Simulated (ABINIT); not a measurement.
**Quasiparticle gap of SrTiO3 (Tausonite) in ABINIT**

Wanted: ground state, empty states, screening and self-energy for SrTiO3 (Tausonite).

Calculated with ABINIT 10.8.3; PBE and many-body steps on it, plane waves.

**Experimental background.**

- Gap 3.77 eV: direct gap (M0 critical point); spectroscopic ellipsometry, second-derivative fit; 300 K; bulk crystal (commercial single crystal) (“Optical probe of ferroelectric order in bulk and thin film perovskite titanates”, 2013, arxiv:1309.1245).

Most raw output is cut from this account.

## Step 1: Set-up

The structure is cubic, space group Pm-3m (No. 221). Conventional cell: a = 3.905 Å, b = 3.905 Å, c = 3.905 Å, α = 90.00°, β = 90.00°, γ = 90.00°. Sr has 12 O at 2.76 Å nearest. Ti has 6 O at 1.95 Å nearest. Nearest to O lie 2 Ti at 1.95 Å and 4 Sr at 2.76 Å. Farther neighbours and most contacts between anions are not listed.

The cell and positions come from the Crystallography Open Database and are kept as given unless a step says otherwise.

## Step 2: Ground state

This step: ABINIT 10.8.3; DFT, PBE with spin-orbit coupling, plane waves, norm-conserving pseudopotentials.

The ground-state density comes first.

The input, run.abi:

```
acell 3*1.0 Angstrom
rprim 
  3.905280000000 0.000000000000 0.000000000000
  0.000000000000 3.905280000000 0.000000000000
  0.000000000000 0.000000000000 3.905280000000
ntypat 3
znucl 38 22 8
natom 5
typat 1 2 3 3 3
xred 
  0.500000000000 0.500000000000 0.500000000000
  0.000000000000 0.000000000000 0.000000000000
  0.500000000000 0.000000000000 0.000000000000
  0.000000000000 0.500000000000 0.000000000000
  0.000000000000 0.000000000000 0.500000000000
pp_dirpath "pseudos"
pseudos "Sr.upf, Ti.upf, O.upf"
ecut 38
nspinor 2
ngkpt 4 4 4
nshiftk 1
shiftk 0 0 0
kptopt 1
chksymbreak 0
nband 52
occopt 1
tolvrs 1e-10
nstep 60
prtwf 0
optforces 0
optstress 0
indata_prefix "in"
outdata_prefix "out"
tmpdata_prefix "tmp"
```

Command:

```
$ OMP_NUM_THREADS=1 mpirun -n 8 abinit run.abi > log
```

The job ended after 80 s (8 MPI ranks of Arm Neoverse V2, shared host; peak memory 0.75 GiB; 11 min of CPU time).

This step gave:

```yaml
total_energy: -3905.7374 eV
gap: 1.874 eV
k_of_the_valence_top: 0.5, 0.5, 0.5
k_of_the_conduction_bottom: 0, 0, 0
least_direct_gap: 2.214 eV
```

The gap is indirect, with the least direct gap 0.34 eV higher.

## Step 3: Bands along the symmetry lines

Levels along a band path, at the cheap level, show where the edges lie and whether the meshes to come will hold them.

run.abi: that of step 2 with these lines changed.

```diff
@@ -19,14 +19,40 @@
 nspinor 2
-ngkpt 4 4 4
-nshiftk 1
-shiftk 0 0 0
-kptopt 1
-chksymbreak 0
-nband 52
-occopt 1
-tolvrs 1e-10
-nstep 60
+iscf -2
+irdden 1
+kptopt 0
+nkpt 26
+kpt 
+  0.00000000 0.00000000 0.00000000
+  0.00000000 0.12500000 0.00000000
+  0.00000000 0.25000000 0.00000000
+  0.00000000 0.37500000 0.00000000
+  0.00000000 0.50000000 0.00000000
+  0.12500000 0.50000000 0.00000000
+  0.25000000 0.50000000 0.00000000
+  0.37500000 0.50000000 0.00000000
+  0.50000000 0.50000000 0.00000000
+  0.37500000 0.37500000 0.00000000
+  0.25000000 0.25000000 0.00000000
+  0.12500000 0.12500000 0.00000000
+  0.00000000 0.00000000 0.00000000
+  0.12500000 0.12500000 0.12500000
+  0.25000000 0.25000000 0.25000000
+  0.37500000 0.37500000 0.37500000
+  0.50000000 0.50000000 0.50000000
+  0.37500000 0.50000000 0.37500000
+  0.25000000 0.50000000 0.25000000
+  0.12500000 0.50000000 0.12500000
+  0.00000000 0.50000000 0.00000000
+  0.50000000 0.50000000 0.50000000
+  0.50000000 0.50000000 0.37500000
+  0.50000000 0.50000000 0.25000000
+  0.50000000 0.50000000 0.12500000
+  0.50000000 0.50000000 0.00000000
+istwfk *1
+nband 56
+nbdbuf 6
+tolwfr 1e-08
+nstep 40
 prtwf 0
-optforces 0
-optstress 0
+prtvol 0
 indata_prefix "in"
```

Elapsed: 1.8 min, on 8 MPI ranks; peak memory 0.76 GiB; 14 min of CPU time.

This step gave:

```
gap                        : 1.874 eV
k of the valence top       : 0.5, 0.5, 0.5
k of the conduction bottom : 0, 0, 0
least direct gap           : 2.214 eV
```

The gap is 1.874 eV, as in the run before at this level.

The electronic bands at the labelled points (eV, zero at the top of the highest filled band):

| point | band 37 | band 38 | band 39 | band 40 | band 41 | band 42 | band 43 | band 44 |
| --- | --- | --- | --- | --- | --- | --- | --- | --- |
| Γ | -0.34 | -0.34 | -0.34 | -0.34 | 1.87 | 1.87 | 1.87 | 1.87 |
| halfway | -0.62 | -0.62 | -0.58 | -0.58 | 1.96 | 1.96 | 2.93 | 2.93 |
| X | -0.75 | -0.75 | -0.72 | -0.72 | 2.05 | 2.05 | 3.79 | 3.79 |
| halfway | -1.33 | -1.33 | -0.64 | -0.64 | 3.00 | 3.00 | 3.81 | 3.81 |
| M | -1.55 | -1.55 | -0.09 | -0.09 | 3.81 | 3.81 | 3.83 | 3.83 |
| halfway | -1.07 | -1.07 | -0.74 | -0.74 | 2.90 | 2.90 | 3.04 | 3.04 |
| Γ | -0.34 | -0.34 | -0.34 | -0.34 | 1.87 | 1.87 | 1.87 | 1.87 |
| halfway | -0.91 | -0.91 | -0.62 | -0.62 | 3.37 | 3.37 | 3.42 | 3.42 |
| R | 0.00 | 0.00 | 0.00 | 0.00 | 4.48 | 4.48 | 4.48 | 4.48 |
| halfway | -0.80 | -0.80 | -0.53 | -0.53 | 3.50 | 3.50 | 4.00 | 4.00 |
| X | -0.75 | -0.75 | -0.72 | -0.72 | 2.05 | 2.05 | 3.79 | 3.79 |
| jump to R | 0.00 | 0.00 | 0.00 | 0.00 | 4.48 | 4.48 | 4.48 | 4.48 |
| halfway | -0.67 | -0.67 | -0.05 | -0.05 | 4.09 | 4.09 | 4.11 | 4.11 |
| M | -1.55 | -1.55 | -0.09 | -0.09 | 3.81 | 3.81 | 3.83 | 3.83 |

## Step 4: Empty states on the mesh, 4×4×4 mesh, 160 bands

The sums over transitions need many empty states on a uniform mesh; this step solves for them.

The input, run.abi:

```
acell 3*1.0 Angstrom
rprim 
  3.905280000000 0.000000000000 0.000000000000
  0.000000000000 3.905280000000 0.000000000000
  0.000000000000 0.000000000000 3.905280000000
ntypat 3
znucl 38 22 8
natom 5
typat 1 2 3 3 3
xred 
  0.500000000000 0.500000000000 0.500000000000
  0.000000000000 0.000000000000 0.000000000000
  0.500000000000 0.000000000000 0.000000000000
  0.000000000000 0.500000000000 0.000000000000
  0.000000000000 0.000000000000 0.500000000000
pp_dirpath "pseudos"
pseudos "Sr.upf, Ti.upf, O.upf"
ecut 38
nspinor 2
ngkpt 4 4 4
nshiftk 1
shiftk 0 0 0
kptopt 1
chksymbreak 0
iscf -2
irdden 1
istwfk *1
nband 160
nbdbuf 14
tolwfr 1e-09
nstep 60
prtvol 0
indata_prefix "in"
outdata_prefix "out"
tmpdata_prefix "tmp"
```

Wall time 2.1 min (8 MPI ranks); peak memory 0.84 GiB.

Numbers from this step:

- gap: 1.874 eV
- k of the valence top: 0.5, 0.5, 0.5
- k of the conduction bottom: 0, 0, 0
- least direct gap: 2.214 eV
- k points computed: 10
- lowest point of the top converged band, above the valence top: 43.95 eV

On this mesh the gap is 1.874 eV.

## Step 5: Screening, 4×4×4 mesh, 146 bands, screening to 119.7 eV

The RPA dielectric matrix is built and inverted for each q.

This step: RPA screening on PBE with spin-orbit coupling, plane waves, norm-conserving pseudopotentials.

run.abi: that of step 4 with these lines changed.

```diff
@@ -24,10 +24,11 @@
 chksymbreak 0
-iscf -2
-irdden 1
 istwfk *1
-nband 160
-nbdbuf 14
-tolwfr 1e-09
-nstep 60
-prtvol 0
+occopt 1
+irdwfk 1
+optdriver 3
+nband 146
+ecuteps 4.4
+inclvkb 0
+awtr 1
+symchi 1
 indata_prefix "in"
```

Elapsed: 1.9 min, on 8 MPI ranks; peak memory 3.8 GiB; 15 min of CPU time.

Numbers from this step:

```
ε∞ with local fields, on this mesh, along the program's q direction : 7.505
the same without local fields                                       : 7.950
plasma frequency                                                    : 30.43 eV
plane waves in the screening matrix                                 : 179
```

Local fields lower ε∞ by 6 %. On a Γ-centred mesh this coarse the value itself is usually too large, while a short band sum pulls it down.

## Step 6: Self-energy, 4×4×4 mesh, 146 bands, screening to 119.7 eV

The self-energy is evaluated for the states that the input lists, and the levels follow from it, in one-shot runs by the linearised quasiparticle equation.

This step: G0W0 on PBE with spin-orbit coupling, plane waves, norm-conserving pseudopotentials.

run.abi: that of step 5 with these lines changed.

```diff
@@ -27,8 +27,17 @@
 irdwfk 1
-optdriver 3
+optdriver 4
 nband 146
+gwcalctyp 0
+ecutsigx 38
+symsigma 0
+nkptgw 2
+kptgw 
+  0.5000000000 0.5000000000 0.5000000000
+  0.0000000000 0.0000000000 0.0000000000
+bdgw 
+  37 44
+  37 44
 ecuteps 4.4
-inclvkb 0
-awtr 1
-symchi 1
+irdscr 1
+ppmodel 1
 indata_prefix "in"
```

Wall time 77 s (8 MPI ranks); peak memory 3 GiB.

Numbers from this step:

```
G0W0 gap on the points computed              : 3.474 eV
starting gap on the mesh                     : 1.874 eV
k of the valence top                         : 0.5, 0.5, 0.5
k of the conduction bottom                   : 0, 0, 0
Z at the valence top                         : 0.77
Z at the conduction bottom                   : 0.785
least direct G0W0 gap on the computed points : 3.828 eV
```

The gap on the mesh goes from 1.87 eV to 3.47 eV, a correction of +1.60 eV.

Limits: finite bands, cutoff and mesh; screening head approximate; coarse k mesh. v1 is the top filled band, c1 the lowest empty one. The levels before and after the correction (eV, zero at the valence-band top of each column):

|  | conduction bottom | valence top |
| --- | --- | --- |
| Kohn-Sham | 1.87 | 0.00 |
| G0W0 | 3.47 | 0.00 |

|  | level | energy (eV) |
| --- | --- | --- |
| Kohn-Sham | (0.5 0.5 0.5) v3-v1 | 0.000 |
| Kohn-Sham | (0.5 0.5 0.5) c1-c3 | 4.484 |
| Kohn-Sham | Γ v3-v1 | -0.340 |
| Kohn-Sham | Γ c1-c3 | 1.874 |
| G0W0 | (0.5 0.5 0.5) v3-v1 | -0.001 |
| G0W0 | (0.5 0.5 0.5) c1-c3 | 6.404 |
| G0W0 | Γ v3-v1 | -0.354 |
| G0W0 | Γ c1-c3 | 3.474 |

## Step 7: Where the time went

Times are wall times on 8 MPI ranks of Arm Neoverse V2, shared host, good to a factor of about two.

| step | time | share | memory (GiB) |
| --- | --- | --- | --- |
| ground state | 80 s | 16 % | 0.75 |
| bands along the symmetry lines | 1.8 min | 21 % | 0.76 |
| empty states on the mesh | 2.1 min | 26 % | 0.84 |
| screening | 1.9 min | 22 % | 3.8 |
| self-energy | 77 s | 15 % | 3.0 |

## Step 8: What came out

```yaml
pbe_gap: 1.87 eV, indirect
g0w0_gap_on_the_mesh: 3.47 eV
gw_settings: 4×4×4 mesh, 146 bands, screening to 119.7 eV, Godby-Needs plasmon pole
known_limits: not at the basis limit; screening head approximate; coarse k mesh
```

What this shows: G0W0 moves the gap on the mesh from 1.87 eV to 3.47 eV (+1.60 eV), with Z of 0.77 and 0.79 at the edges. Local fields lower the RPA ε∞ on this mesh from 7.95 to 7.51; a Γ-centred mesh this coarse tends to raise both, most where the direct gap is narrow, while a short band sum lowers them. Only 2 of the mesh's irreducible points were corrected, so a valley elsewhere could overtake. Against experiment, by G0W0@PBE: the direct gap of 3.83 eV lies +0.06 eV from the measured 3.77 eV (direct, 300 K, 2013). An exciton line or allowed optical edge lies below the quasiparticle gap by the binding energy; a forbidden edge can push the onset above it. The calculation has static nuclei and no excitons; a measured gap holds zero-point and thermal motion, which mostly lowers it. Bands and cutoff are finite, so the gap is not at the basis limit. The miss can reach some tenths of an eV and take either sign; the mesh is an error of its own. In the G0W0 run levels were corrected at 2 k points alone, so a gap called «on the mesh» is the least over those, and an edge elsewhere would be missed. The 4×4×4 mesh is coarse for this cell, which bears on the long-range parts of exchange and screening. This is the ideal cubic cell; many perovskites, halides above all, are cubic only on average, and local tilts or off-centring can widen the gap. The long-wavelength limit of the screening leaves out the non-local commutator, which shifts ε∞.

[Paths, hosts, dates, memory and timing lines, banners, echoed tables and standing remarks are left out of the program output.]

[Logs are printed without paths, hosts, clocks, repeated set-up lines and the standing remarks that a program may print on its own settings, such as how far it seeks lower states.]

[Runs of the session that timed out or met a known fault of the program may be left out.]

[Hosts, paths, dates, database ids (printed as entryN), source tags and the programs' standing remarks are cut or masked in the printed files.]

[G0W0 gaps are taken among the corrected bands and points alone; a level outside them can change the order at an edge.]

[Where the unnamed code stands beside ABINIT at settings called matched, ABINIT's density can come from a denser mesh and the files from another edition; pairs whose starting gaps differed by over 0.03 eV were left out, so agreement reads better than it is.]
